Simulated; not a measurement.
# The valence band of Mg as photoemission sees it, part 3 of 3

What would valence photoemission of Mg look like, and what sets its shape?

DFT, PBE, plane-wave PAW, default files, scalar-relativistic (the session's first sound run).

So far. Step 2 (Self-consistent run, DOS and bands): At the Fermi level the DOS is 0.80 states/eV a cell.

**5. A coarser DOS mesh**

This step: DFT, PBE, plane-wave PAW, default files, scalar-relativistic.

A coarser mesh is cheaper; this run shows what it does to the DOS.

input.yaml reads:

```yaml
crystal:
  lattice:
    - [3.2093, 0.0, 0.0]
    - [-1.60465, 2.7793353284, 0.0]
    - [0.0, 0.0, 5.2103]
  atoms:
    - { symbol: Mg, position: [0.6666666667, 0.3333333333, 0.75] }
    - { symbol: Mg, position: [0.3333333333, 0.6666666667, 0.25] }
kpoints:
  mp_grid: { grid: [12, 12, 8] }
scf:
  occupations: { method: fermi_dirac, width: 0.05 }
  n_extra_bands: 8
hamiltonian:
  xc: pbe
  pseudopotentials: { kind: paw }
output:
  forces: true
  stress: true
  dos:
    projected: true
    de: 0.05
    e_range: [-30, 12]
    nscf_kmesh: { grid: [6, 6, 4] }
```

On the command line:

```console
> dft run input.yaml --threads 2 --pin off --max-ram 4096MiB --backend cpu --events-out ev --progress --plain --runs-dir out
```

Numbers of over 12 decimals in the logs are rounded to 6 here.

What it wrote:

```text
[...]
Crystal: 2 atoms, lattice volume = 46.474 Å³
Basis set: ecut = 420 eV, 941 PW (Γ), exchange–correlation on 48×48×72 points (8 copies of the dense FFT grid, shifted against one another)
Bands: 18, of which v1, the nominal top of the filled ones, is band 10 counted from 1 (9 counted from 0)
Symmetry: 24 space group operations
[...]
k-points: 95 of 1152
[...]
SCF iter   1: F=—  HF=-3847.604776 eV  |F-HF|=—  |Δ(HF+E_count)|=         —  Δρ=9.25e-4  dr2=4.81e-4  ethr=1.77e-3  ⟨swp⟩=5.4  Hψ=8397  notcnv=0  defer=74
[...]
SCF iter   6: F=-3847.604599 eV  HF=-3847.604600 eV  |F-HF|=8.66e-9  |Δ(HF+E_count)|=   1.08e-7  Δρ=5.12e-6  dr2=4.08e-9  ethr=4.30e-10  ⟨swp⟩=6.7  Hψ=5859  notcnv=0
SCF 1 converged in 6 iterations: F = -3847.604599 eV  dr2 = 4.08e-9
[...]
SCF converged after 6 iterations
Free energy (F): -3847.604599 eV
[...]
Internal energy: -3847.596817 eV  (E = F + TS)
E sigma→0 (E₀):  -3847.600708 eV
Entropy (-TS):   -0.007783 eV (-3.891 meV/atom)
Fermi energy:    5.493733 eV
[...]
--- Stress (GPa, compression-positive) ---
       -0.185953       0.000000       0.000000
       -0.000000      -0.185953       0.000000
        0.000000       0.000000      -1.043434
  P = ⅓ Tr σ = -0.4718 GPa (-4.718 kbar)
--- Band table (eV; the first three rows and the last of 95) ---
  k-point 0: bands = [... 6 lower, -37.2045, -37.2045, -1.3273, 3.8946, 4.3102, 16.4099, 16.4099, 16.5080, ... 4 higher]
  k-point 1: bands = [... 6 lower, -37.2047, -37.2047, -1.2402, 2.8396, 5.5156, 16.3866, 16.4789, 16.4789, ... 4 higher]
  k-point 2: bands = [... 6 lower, -37.2052, -37.2052, -0.9792, 1.7557, 7.0503, 14.4893, 16.6781, 16.6781, ... 4 higher]
  k-point 94: bands = [... 6 lower, -37.2118, -37.2118, 5.7579, 5.7579, 6.2325, 6.2325, 7.0687, 7.0687, ... 4 higher]
```

The job ended after 2.7 s (2 threads of Arm Neoverse V1, shared host; peak memory 0.33 GiB).

This step gave:

```yaml
free_energy: -3847.6046 eV
energy_at_zero_smearing: -3847.6007 eV
smearing_term_ts: 0.007783 eV
fermi_energy: 5.494 eV
pressure: -0.4718 GPa
share_of_occupied_states_in_no_projected_shell: 0.3114 of the occupied states in the window
dos_at_the_fermi_level: 0.6787 states/eV/cell
```

This run's widths, added to any smearing of the DOS itself: Gaussian 0.6 eV, Lorentzian 0.2 eV plus 0.03 an eV of depth. The intensity by binding energy, zero at the Fermi level; values in % of the maximum within 13 eV:

| binding energy (eV) | 21.2 eV | 60 eV | 1486.7 eV | 5950 eV | 9251.7 eV |
| --- | --- | --- | --- | --- | --- |
| -1.0 | 3.03 | 3.37 | 2.41 | 2.28 | 2.27 |
| -0.5 | 9.13 | 10.6 | 6.45 | 5.93 | 5.85 |
| 0.0 | 45.0 | 53.7 | 29.6 | 26.6 | 26.2 |
| 0.5 | 69.9 | 81.8 | 48.8 | 44.7 | 44.1 |
| 1.0 | 78.3 | 87.7 | 61.5 | 58.2 | 57.7 |
| 1.5 | 91.1 | 97.5 | 79.1 | 76.7 | 76.4 |
| 2.0 | 96.1 | 98.8 | 90.6 | 89.5 | 89.3 |
| 2.5 | 99.9 | 99.4 | 99.7 | 99.5 | 99.5 |
| 3.0 | 90.8 | 88.5 | 93.8 | 94.3 | 94.4 |
| 3.5 | 79.6 | 76.5 | 84.2 | 85.0 | 85.1 |
| 4.0 | 71.8 | 68.3 | 77.1 | 78.0 | 78.1 |
| 4.5 | 64.5 | 61.0 | 69.9 | 70.8 | 71.0 |
| 5.0 | 56.4 | 53.1 | 61.4 | 62.3 | 62.5 |
| 5.5 | 45.0 | 42.3 | 49.1 | 49.9 | 50.0 |
| 6.0 | 31.7 | 29.8 | 34.7 | 35.2 | 35.3 |
| 6.5 | 15.2 | 14.3 | 16.6 | 16.9 | 16.9 |
| 7.0 | 4.99 | 4.73 | 5.39 | 5.46 | 5.47 |
| 7.5 | 2.37 | 2.26 | 2.52 | 2.55 | 2.55 |
| 8.0 | 1.54 | 1.48 | 1.62 | 1.64 | 1.64 |

Spectra as before, but with a recipe of its own (widths, and in some runs the light), which changes peak heights and what is resolved: Gaussian 0.6 eV, Lorentzian 0.2 eV plus 0.03 times the binding energy, unpolarised light, analyser at 45°, Fermi edge at 20 K; some photon energies differ too.

Side by side:

| quantity | this run | base run | difference |
| --- | --- | --- | --- |
| DOS at the Fermi level (states/eV/cell) | 0.6787 | 0.8009 | -0.122 |

**6. Other settings: scf.initial_density.chi_scale = 0.0**

This step: DFT, PBE, plane-wave PAW, default files, scalar-relativistic; changed: scf.initial_density.chi_scale = 0.0.

Some settings are changed to see whether the read-outs move.

Edit input.yaml of step 5 so:

```diff
@@ -13,2 +13,3 @@
   n_extra_bands: 8
+  initial_density: { chi_scale: 0.0 }
 hamiltonian:
@@ -23,2 +24,2 @@
     e_range: [-30, 12]
-    nscf_kmesh: { grid: [6, 6, 4] }
+    nscf_kmesh: { grid: [24, 24, 12] }
```

What it wrote:

```text
[...]
Crystal: 2 atoms, lattice volume = 46.474 Å³
Basis set: ecut = 420 eV, 941 PW (Γ), exchange–correlation on 48×48×72 points (8 copies of the dense FFT grid, shifted against one another)
Bands: 18, of which v1, the nominal top of the filled ones, is band 10 counted from 1 (9 counted from 0)
Symmetry: 24 space group operations
[...]
k-points: 95 of 1152
[...]
SCF iter   1: F=—  HF=-3847.616537 eV  |F-HF|=—  |Δ(HF+E_count)|=         —  Δρ=1.31e-2  dr2=1.07e-1  ethr=3.10e-3  ⟨swp⟩=5.4  Hψ=8205  notcnv=0  defer=11
[...]
SCF iter   6: F=-3847.604600 eV  HF=-3847.604600 eV  |F-HF|=9.26e-10  |Δ(HF+E_count)|=   2.07e-8  Δρ=1.79e-6  dr2=5.34e-10  ethr=2.83e-10  ⟨swp⟩=2.2  Hψ=4622  notcnv=0
SCF 1 converged in 6 iterations: F = -3847.604600 eV  dr2 = 5.34e-10
[...]
SCF converged after 6 iterations
Free energy (F): -3847.604600 eV
[...]
Internal energy: -3847.596817 eV  (E = F + TS)
E sigma→0 (E₀):  -3847.600708 eV
Entropy (-TS):   -0.007783 eV (-3.891 meV/atom)
Fermi energy:    5.493729 eV
[...]
--- Stress (GPa, compression-positive) ---
       -0.186033       0.000000       0.000000
        0.000000      -0.186033       0.000000
        0.000000       0.000000      -1.043509
  P = ⅓ Tr σ = -0.4719 GPa (-4.719 kbar)
--- Band table (eV; the first three rows and the last of 95) ---
  k-point 0: bands = [... 6 lower, -37.2047, -37.2047, -1.3273, 3.8946, 4.3102, 16.4099, 16.4099, 16.5080, ... 4 higher]
  k-point 1: bands = [... 6 lower, -37.2049, -37.2049, -1.2402, 2.8396, 5.5155, 16.3866, 16.4789, 16.4789, ... 4 higher]
  k-point 2: bands = [... 6 lower, -37.2054, -37.2054, -0.9792, 1.7557, 7.0503, 14.4893, 16.6781, 16.6781, ... 4 higher]
  k-point 94: bands = [... 6 lower, -37.2120, -37.2120, 5.7579, 5.7579, 6.2325, 6.2325, 7.0687, 7.0687, ... 4 higher]
```

Elapsed: 7.7 s, on 2 threads; peak memory 0.38 GiB.

This step gave:

* pressure: -0.4719 GPa
* share of occupied states in no projected shell: 0.2749 of the occupied states in the window
* DOS at the Fermi level: 0.8009 states/eV/cell

The DOS has structure finer than the step of the table below, so its rows give means over 0.5 eV, whole bins alone (the curve runs from -8.38 to 9.12 eV). Peaks (eV: height): total -1.07: 0.951, 8.82: 1.49; Mg 3s -2.38: 0.578, 0.53: 0.345; Mg 3p* 8.82: 1.46.

* holds the states left over by the projection beside any projected weight of its own. DOS against E, zero at the Fermi level; means over each step; values in states/eV/cell:

| E (eV) | total | Mg 3s | Mg 3p* |
| --- | --- | --- | --- |
| -7.5 | 0 | 0 | 0 |
| -7.0 | 0.0205 | 0.0205 | 8.9e-6 |
| -6.5 | 0.188 | 0.188 | 1.9e-4 |
| -6.0 | 0.296 | 0.295 | 8.1e-4 |
| -5.5 | 0.374 | 0.372 | 0.00234 |
| -5.0 | 0.441 | 0.435 | 0.00566 |
| -4.5 | 0.500 | 0.488 | 0.0122 |
| -4.0 | 0.554 | 0.530 | 0.0243 |
| -3.5 | 0.605 | 0.560 | 0.0453 |
| -3.0 | 0.655 | 0.574 | 0.0803 |
| -2.5 | 0.712 | 0.574 | 0.138 |
| -2.0 | 0.754 | 0.530 | 0.225 |
| -1.5 | 0.825 | 0.461 | 0.364 |
| -1.0 | 0.896 | 0.366 | 0.530 |
| -0.5 | 0.765 | 0.254 | 0.511 |
| 0.0 | 0.798 | 0.298 | 0.501 |
| 0.5 | 0.918 | 0.327 | 0.592 |
| 1.0 | 1.03 | 0.247 | 0.788 |
| 1.5 | 0.920 | 0.156 | 0.764 |
| 2.0 | 1.00 | 0.189 | 0.814 |
| 2.5 | 1.06 | 0.164 | 0.899 |
| 3.0 | 1.06 | 0.140 | 0.919 |
| 3.5 | 1.17 | 0.128 | 1.04 |
| 4.0 | 1.10 | 0.0776 | 1.02 |
| 4.5 | 1.12 | 0.0637 | 1.06 |
| 5.0 | 1.09 | 0.0575 | 1.03 |
| 5.5 | 1.18 | 0.0784 | 1.10 |
| 6.0 | 1.22 | 0.0746 | 1.15 |
| 6.5 | 1.28 | 0.0617 | 1.22 |
| 7.0 | 1.34 | 0.0472 | 1.29 |
| 7.5 | 1.31 | 0.0334 | 1.27 |
| 8.0 | 1.31 | 0.0249 | 1.28 |
| 8.5 | 1.39 | 0.0262 | 1.36 |

This run's widths, added to any smearing of the DOS itself: Gaussian 0.3 eV, Lorentzian 0.1 eV plus 0.03 an eV of depth. The intensity by binding energy, zero at the Fermi level; values in % of the maximum within 13 eV:

| binding energy (eV) | 21.2 eV | 100 eV | 1486.7 eV | 5414.7 eV | 8047.8 eV |
| --- | --- | --- | --- | --- | --- |
| -1.0 | 1.69 | 1.71 | 1.44 | 1.39 | 1.38 |
| -0.5 | 3.53 | 3.64 | 2.83 | 2.69 | 2.67 |
| 0.0 | 41.8 | 44.4 | 30.1 | 27.9 | 27.6 |
| 0.5 | 75.3 | 80.5 | 52.7 | 48.5 | 47.8 |
| 1.0 | 93.0 | 97.0 | 71.4 | 67.3 | 66.7 |
| 1.5 | 97.3 | 97.5 | 85.1 | 82.6 | 82.3 |
| 2.0 | 98.4 | 95.4 | 94.3 | 93.2 | 93.1 |
| 2.5 | 98.9 | 93.9 | 100.0 | 99.8 | 99.8 |
| 3.0 | 95.2 | 89.2 | 99.3 | 99.7 | 99.7 |
| 3.5 | 90.3 | 83.9 | 96.0 | 96.7 | 96.8 |
| 4.0 | 84.0 | 77.6 | 90.3 | 91.2 | 91.3 |
| 4.5 | 76.3 | 70.3 | 82.7 | 83.6 | 83.7 |
| 5.0 | 67.4 | 62.0 | 73.4 | 74.2 | 74.3 |
| 5.5 | 57.1 | 52.5 | 62.3 | 63.1 | 63.1 |
| 6.0 | 44.7 | 41.1 | 48.9 | 49.5 | 49.5 |
| 6.5 | 28.3 | 26.0 | 30.9 | 31.3 | 31.3 |
| 7.0 | 8.06 | 7.41 | 8.77 | 8.87 | 8.88 |
| 7.5 | 2.57 | 2.38 | 2.77 | 2.80 | 2.80 |
| 8.0 | 1.50 | 1.39 | 1.60 | 1.62 | 1.62 |

Spectra as before, but with a recipe of its own (widths, and in some runs the light), which changes peak heights and what is resolved: Gaussian 0.3 eV, Lorentzian 0.1 eV plus 0.03 times the binding energy, unpolarised light, analyser at 45°, Fermi edge at 300 K; some photon energies differ too.

The free energy moves by 0.0 meV an atom against the base run, the DOS at the Fermi level from 0.80 to 0.80 states/eV.

**7. Other settings**

This step: DFT, RPBE, plane-wave PAW, default files, scalar-relativistic; changed: hamiltonian.xc = "rpbe", kpoints.mp_grid.grid = [18, 18, 12].

Some settings are changed to see whether the read-outs move.

Edit input.yaml of step 6 so:

```diff
@@ -9,3 +9,3 @@
 kpoints:
-  mp_grid: { grid: [12, 12, 8] }
+  mp_grid: { grid: [18, 18, 12] }
 scf:
@@ -13,5 +13,4 @@
   n_extra_bands: 8
-  initial_density: { chi_scale: 0.0 }
 hamiltonian:
-  xc: pbe
+  xc: rpbe
   pseudopotentials: { kind: paw }
```

What it wrote:

```text
[...]
Crystal: 2 atoms, lattice volume = 46.474 Å³
Basis set: ecut = 420 eV, 941 PW (Γ), exchange–correlation on 48×48×72 points (8 copies of the dense FFT grid, shifted against one another)
Bands: 18, of which v1, the nominal top of the filled ones, is band 10 counted from 1 (9 counted from 0)
Symmetry: 24 space group operations
[...]
k-points: 259 of 3888
[...]
SCF iter   1: F=—  HF=-3853.246884 eV  |F-HF|=—  |Δ(HF+E_count)|=         —  Δρ=2.66e-3  dr2=1.43e-3  ethr=1.77e-3  ⟨swp⟩=5.5  Hψ=22601  notcnv=0  defer=191
[...]
SCF iter   6: F=-3853.246147 eV  HF=-3853.246147 eV  |F-HF|=9.09e-13  |Δ(HF+E_count)|=  6.49e-10  Δρ=7.43e-8  dr2=9.71e-13  ethr=4.00e-12  ⟨swp⟩=4.4  Hψ=16954  notcnv=0
SCF 1 converged in 6 iterations: F = -3853.246147 eV  dr2 = 9.71e-13
[...]
SCF converged after 6 iterations
Free energy (F): -3853.246147 eV
[...]
Internal energy: -3853.239514 eV  (E = F + TS)
E sigma→0 (E₀):  -3853.242831 eV
Entropy (-TS):   -0.006633 eV (-3.316 meV/atom)
Fermi energy:    5.645118 eV
[...]
--- Stress (GPa, compression-positive) ---
        0.724897       0.000000       0.000000
        0.000000       0.724897       0.000000
        0.000000       0.000000       0.682563
  P = ⅓ Tr σ = 0.7108 GPa (7.108 kbar)
--- Band table (eV; the first three rows and the last of 259) ---
  k-point 0: bands = [... 6 lower, -37.0764, -37.0764, -1.2175, 3.9790, 4.4512, 16.5474, 16.5474, 16.6881, ... 4 higher]
  k-point 1: bands = [... 6 lower, -37.0765, -37.0765, -1.1787, 3.3355, 5.1618, 16.5781, 16.5781, 16.7142, ... 4 higher]
  k-point 2: bands = [... 6 lower, -37.0767, -37.0767, -1.0626, 2.5704, 6.1278, 15.9343, 16.6685, 16.6685, ... 4 higher]
  k-point 258: bands = [... 6 lower, -37.0834, -37.0834, 5.8529, 5.8529, 6.3192, 6.3192, 7.2385, 7.2385, ... 4 higher]
```

The job ended after 12 s (2 threads; peak memory 0.42 GiB; 22 s of CPU time).

Numbers from this step:

```
free energy                                    : -3853.2461 eV
energy at zero smearing                        : -3853.2428 eV
smearing term TS                               : 0.006633 eV
Fermi energy                                   : 5.645 eV
pressure                                       : 0.7108 GPa
share of occupied states in no projected shell : 0.2802 of the occupied states in the window
DOS at the Fermi level                         : 0.7874 states/eV/cell
```

Maxima picked by a test of local sharpness, so broad peaks and shoulders can be missing; peaks within 0.45 eV of a curve's cut are left out. Valence peaks, by row:

| photon energy (eV) | binding energy (eV) | height (% of the maximum within 13 eV) | main shell | its share (%) |
| --- | --- | --- | --- | --- |
| 21.2 | 2.35 | 100 | Mg 3s | 88.15 |
| 40.8 | 1.3 | 100 | Mg 3s | 59.99 |
| 60 | 1.3 | 100 | Mg 3s | 58.78 |
| 1487 | 2.75 | 100 | Mg 3s | 98.33 |
| 5950 | 2.85 | 100 | Mg 3s | 99.56 |

Spectra as before, but with a recipe of its own (widths, and in some runs the light), which changes peak heights and what is resolved: Gaussian 0.6 eV, Lorentzian 0.1 eV plus 0 times the binding energy, unpolarised light, analyser at 45°, Fermi edge at 20 K; some photon energies differ too.

Side by side:

| quantity | this run | base run | difference |
| --- | --- | --- | --- |
| DOS at the Fermi level (states/eV/cell) | 0.7874 | 0.8009 | -0.0135 |

**8. What came out**

| Quantity | Value |
| --- | --- |
| least gap on the mesh and the path | under 0.05 eV or none |
| strongest listed peak within 13 eV of the zero, at 1486.7 eV | 2.8 eV binding, mostly Mg 3s |
| strongest listed peak within 13 eV of the zero, at 21.2 eV | 2.5 eV binding, mostly Mg 3s |
| PBE (8.6 s on 2 threads) | no clear gap, highest Al Kα peak within 13 eV at 2.8 eV (Mg 3s) |
| r²SCAN (19 s on 2 threads) | no clear gap, highest Al Kα peak within 13 eV at 2.9 eV (Mg 3s) |
| PBEsol (8.8 s on 2 threads) | no clear gap, highest Al Kα peak within 13 eV at 2.5 eV (Mg 3s) |
| coarse-dos (2.7 s on 2 threads) | no clear gap, highest Al Kα peak within 13 eV at 2.5 eV (Mg 3s) |
| other settings (7.7 s on 2 threads) | no clear gap, highest Al Kα peak within 13 eV at 2.5 eV (Mg 3s) |
| other settings #2 (12 s on 2 threads) | no clear gap, highest Al Kα peak within 13 eV at 2.8 eV (Mg 3s) |

Mg is without a gap at the base level, and its valence spectrum changes with photon energy as the shells' cross sections do. At 21.2 eV the area is led by Mg 3s (90 %), at 5414.7 eV by Mg 3s (99 %). Kohn–Sham levels aren't quasiparticle energies, so peak positions are approximate. Each run has its own recipe for the spectra (widths, photon energies, in some runs the light), so peak heights and places can differ between runs for that reason too.

[Logs are printed without paths, hosts, clocks, repeated set-up lines and the standing remarks that a program may print on its own settings, such as how far it seeks lower states.]

[Hosts, paths, dates, database ids (printed as entryN), source tags and the programs' standing remarks are cut or masked in the printed files.]

[Maps of the electrostatic potential energy from the program leave out the sawtooth potential of an applied field or a dipole correction, so their vacuum need not be flat; work functions include it.]

[Peak lists hold at most the 14 tallest peaks of each spectrum; further lines can be left out.]
